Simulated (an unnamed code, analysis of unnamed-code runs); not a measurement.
# Reproducing a measured charge-transition level: bond-centred H in GaP, part 2 of 2

Aim: the charge-transition level of the bond-centred H in GaP, to be set beside the measurement. Set-up: r2SCAN, 64-site cell, r2SCAN lattice, 500 eV, k: the single point 1/4 1/4 1/4 then 2x2x2 shifted 0.5 0.5 0.5. The model is a cell of 64 host atoms with 1 H put in. The level is the Fermi energy at which two charge states have equal formation energy, after a correction for the images of the charge. A meta-GGA costs about twice a GGA and mends lattice constants and part of the gap.

unnamed code; r2SCAN, 64-site cell, r2SCAN lattice, 500 eV, k: the single point 1/4 1/4 1/4 then 2x2x2 shifted 0.5 0.5 0.5.

So far: Set-up; Relaxation, charge +1.

**3. Single point, charge +1**

The relaxed structure is kept, and the final numbers are taken at the final level and k-points.

This step: plane-wave PAW DFT, r2SCAN; single point of a defect supercell.

point0/input.yaml reads:

```yaml
crystal:
  lattice:
    - [10.901, 0.0, 0.0]
    - [0.0, 0.0, -10.901]
    - [0.0, 10.901, 0.0]
  atoms:
    - { symbol: Ga, position: [-7.8326e-05, 1.7688e-05, 0.000704378] }
    - { symbol: Ga, position: [-0.000192685, 0.249746544, 0.250456357] }
[... 9 atom lines left out ...]
    - { symbol: Ga, position: [0.243419144, 0.24355715, 0.496654821] }
[... 3 atom lines left out ...]
    - { symbol: P, position: [0.355867031, 0.356098376, 0.643467832] }
[... 6 atom lines left out ...]
    - { symbol: P, position: [0.373264941, 0.629270976, 0.370877468] }
[... 3 atom lines left out ...]
    - { symbol: Ga, position: [0.24351573, 0.502903882, 0.757402996] }
[... 3 atom lines left out ...]
    - { symbol: P, position: [0.37551588, 0.625311221, 0.875419498] }
[... 6 atom lines left out ...]
    - { symbol: P, position: [0.629174595, 0.373288623, 0.370892323] }
[... 3 atom lines left out ...]
    - { symbol: Ga, position: [0.502893976, 0.243808956, 0.757245252] }
[... 3 atom lines left out ...]
    - { symbol: P, position: [0.625249528, 0.375669436, 0.875427733] }
[... 10 atom lines left out ...]
    - { symbol: Ga, position: [0.531081368, 0.531101422, 0.470692148] }
    - { symbol: Ga, position: [0.498586339, 0.75253267, 0.750998631] }
[... 2 atom lines left out ...]
    - { symbol: P, position: [0.629941434, 0.630032772, 0.628178398] }
[... 3 atom lines left out ...]
    - { symbol: H, position: [0.431476269, 0.432637651, 0.570344402] }
  host:
    repeats: [2, 2, 2]
    atoms:
      - { symbol: Ga, position: [0.0, 0.0, 0.0] }
      - { symbol: Ga, position: [0.0, 0.5, 0.5] }
      # ... 6 more atoms of the perfect host
total_charge: 1
basis:
  ecutwfc: 500
  xc_grid: 2
hamiltonian:
  xc: r2scan
kpoints:
  mp_grid: { grid: [2, 2, 2], shift: [0.5, 0.5, 0.5] }
scf:
  occupations: { method: fermi_dirac, width: 0.01 }
  max_iter: 120
output:
  forces: true
  charged_corrections:
    epsilon: 10.68
    static_epsilon: 12.72
    defect_position: [0.442568, 0.450578, 0.580645]
  eigenvalues: true
checkpoint:
  read: "../relax0.run"
  write: "../point0.run"
  compress: false
  write_wavefunctions: true
  write_every: 100000
```

The run is started by

```console
dft run input.yaml --threads 4 --pin off --max-ram 7536MiB --backend cpu --events-out ev --progress --plain --runs-dir out
```

Numbers of over 12 decimals in the logs are rounded to 6 here.

The log of the run:

```text
[...]
Crystal: 65 atoms, lattice volume = 1295.385 Å³
Basis set: ecut = 500 eV, 32987 PW (Γ), exchange–correlation on 160×160×160 points (8 copies of the dense FFT grid, shifted against one another)
Bands: 353, of which v1, the nominal top of the filled ones, is band 288 counted from 1 (287 counted from 0)
Symmetry: 1 space group operations
[...]
k-points: 4 of 8 (time reversal used)
[...]
Stability of the state it starts from, as read at its close in the unpolarized treatment: not read negative (Ritz values of 1 − χ₀K, real part plus size of imaginary part, from 1.0 to 1.4, by its mixing steps under no symmetry)
[...]
SCF iter   7: F=-145637.733670 eV  HF=-145637.733670 eV  |F-HF|=9.90e-10  |Δ(HF+E_count)|=   2.89e-7  Δρ=1.32e-6  dr2=2.36e-8  dr2_τ=5.71e-10  ethr=1.74e-11  ⟨swp⟩=6.0  Hψ=5745  notcnv=0
SCF 1 converged in 7 iterations: F = -145637.733670 eV  dr2 = 2.36e-8
[...]
[... 6 atoms left out ...]
  atom  23  P      0.00921124     0.02990533    -0.03373753
  [... 3 atoms left out ...]
  atom  27  Ga    -0.01063003    -0.02903541     0.00966361
  [... 3 atoms left out ...]
  atom  31  P      0.00690993     0.00918903    -0.01202107
  [... 6 atoms left out ...]
  atom  38  P      0.03328316     0.03026259    -0.00962892
  [... 3 atoms left out ...]
  atom  42  Ga    -0.01117603    -0.02872068     0.01143874
  [... 14 atoms left out ...]
  atom  57  Ga    -0.03564318    -0.01797458     0.03512068
  [... 3 atoms left out ...]
  atom  61  P      0.01352940    -0.02754379    -0.01315175
  [... 3 atoms left out ...]
  atom  65  H      0.02514731    -0.03477288    -0.02373506
  max |Σ_I F_I| component: 2.75e-4 eV/Å
--- Charged-cell corrections in eV (Makov–Payne, q = +1.000 e, ε = 10.680 of the electrons, 12.720 with the ions) ---
[...]
E_corr1          = +0.175464  (monopole, q²α_M/2εL)
  F Makov-Payne    = n/a  (the rows are of the electrons' constant alone; dft place-levels tells what screens the charge)
[...]
--- Band table (eV) ---
[...]
[... further k-points left out ...]
[key lines of the parts left out:]
SCF converged after 7 iterations
Free energy (F): -145637.733670 eV
Fermi energy:    7.633246 eV
```

Elapsed: 2.9 min, on 4 threads of Arm Neoverse V2, shared host; peak memory 5.9 GiB; 11 min of CPU time.

Numbers from this step:

```yaml
free_energy: -145637.7337 eV
```

The series, run alike:

```csv
run,outcome,energy less the first (eV),moment (μB),time
"single point, charge +1",converged,0.0000,0.00,2.9 min
"single point, charge 0",converged,8.4985,1.00,8.1 min
```

**4. Charge-transition levels**

A charged cell feels its images and has its own zero of potential; this step corrects both and places the level between the host's band edges.

This step: place-levels on r2SCAN runs: charge-transition levels with image-charge correction and potential alignment at the atomic sites.

levels.yaml reads:

```yaml
host:
  run: host.point.run
states: [point0.run, point1.run]
geometry_from:
  point0.run: relax0.run
  point1.run: relax1.run
  host.point.run: host.relax.run
```

The run is started by

```console
dft place-levels levels.yaml -- --threads 4 --pin off --max-ram 7536MiB
```

The log of the run:

```text
(+1/0) 1.444 eV above the valence edge, 0.400 eV under the conduction edge
  edges by r2scan, gap 1.844 eV; the host is sampled to repeats of 30.83 Å
  the defect's cells are sampled to repeats of 30.83 Å, like sampling
  charge +1: -145637.5784 eV with its correction of +0.155 eV, at epsilon 12.72, aligned at sites: +0.0074 eV, mean over 32 atomic sites at or beyond 5.45 Å from the defect at [0.4426, 0.4506, 0.5806], with -0.000338 for the charge's moments and without [...]
  charge 0: +0.000 eV for its dipole among its images, +0.000 omitted
  of states[0] (point0.run): how wide its charge is, is not read beside other atoms or cores, and a band state would take no correction. [...]
  of states[1] (point1.run): its displacements don't fall off away from the defect: farther atoms stand 0.017 Å off the host's places. [...]
```

It took 0.13 s on 4 threads.

Read from the output:

```yaml
gap: 1.844 eV
```

**5. What came out**

```yaml
static_dielectric_constant_used: 12.7
band_gap_of_the_host: 1.84 eV
plus_1_over_0_level_below_the_conduction_band_bottom: 0.40 eV
time_of_the_whole_chain: 24 min on 4 threads
```

**Reading.** (+1/0) level below the conduction-band bottom: computed 0.40 eV, measured 0.15 eV (muonium); 0.25 eV deeper than the measurement. The level is counted in a gap of 1.84 eV, and the correction is screened by a dielectric constant of 12.7 from a linear-response run on the host (PBEsol). Levels hang on the band edges, which semilocal functionals place too close together.

[Logs are printed without paths, hosts, clocks, repeated set-up lines and the standing remarks that a program may print on its own settings, such as how far it seeks lower states.]

[Hosts, paths, dates, database ids (printed as entryN), source tags and the programs' standing remarks are cut or masked in the printed files.]

[For some hosts the program warned that the k-mesh of the response run may be too coarse for force constants and the static dielectric constant; such warnings are not shown here.]
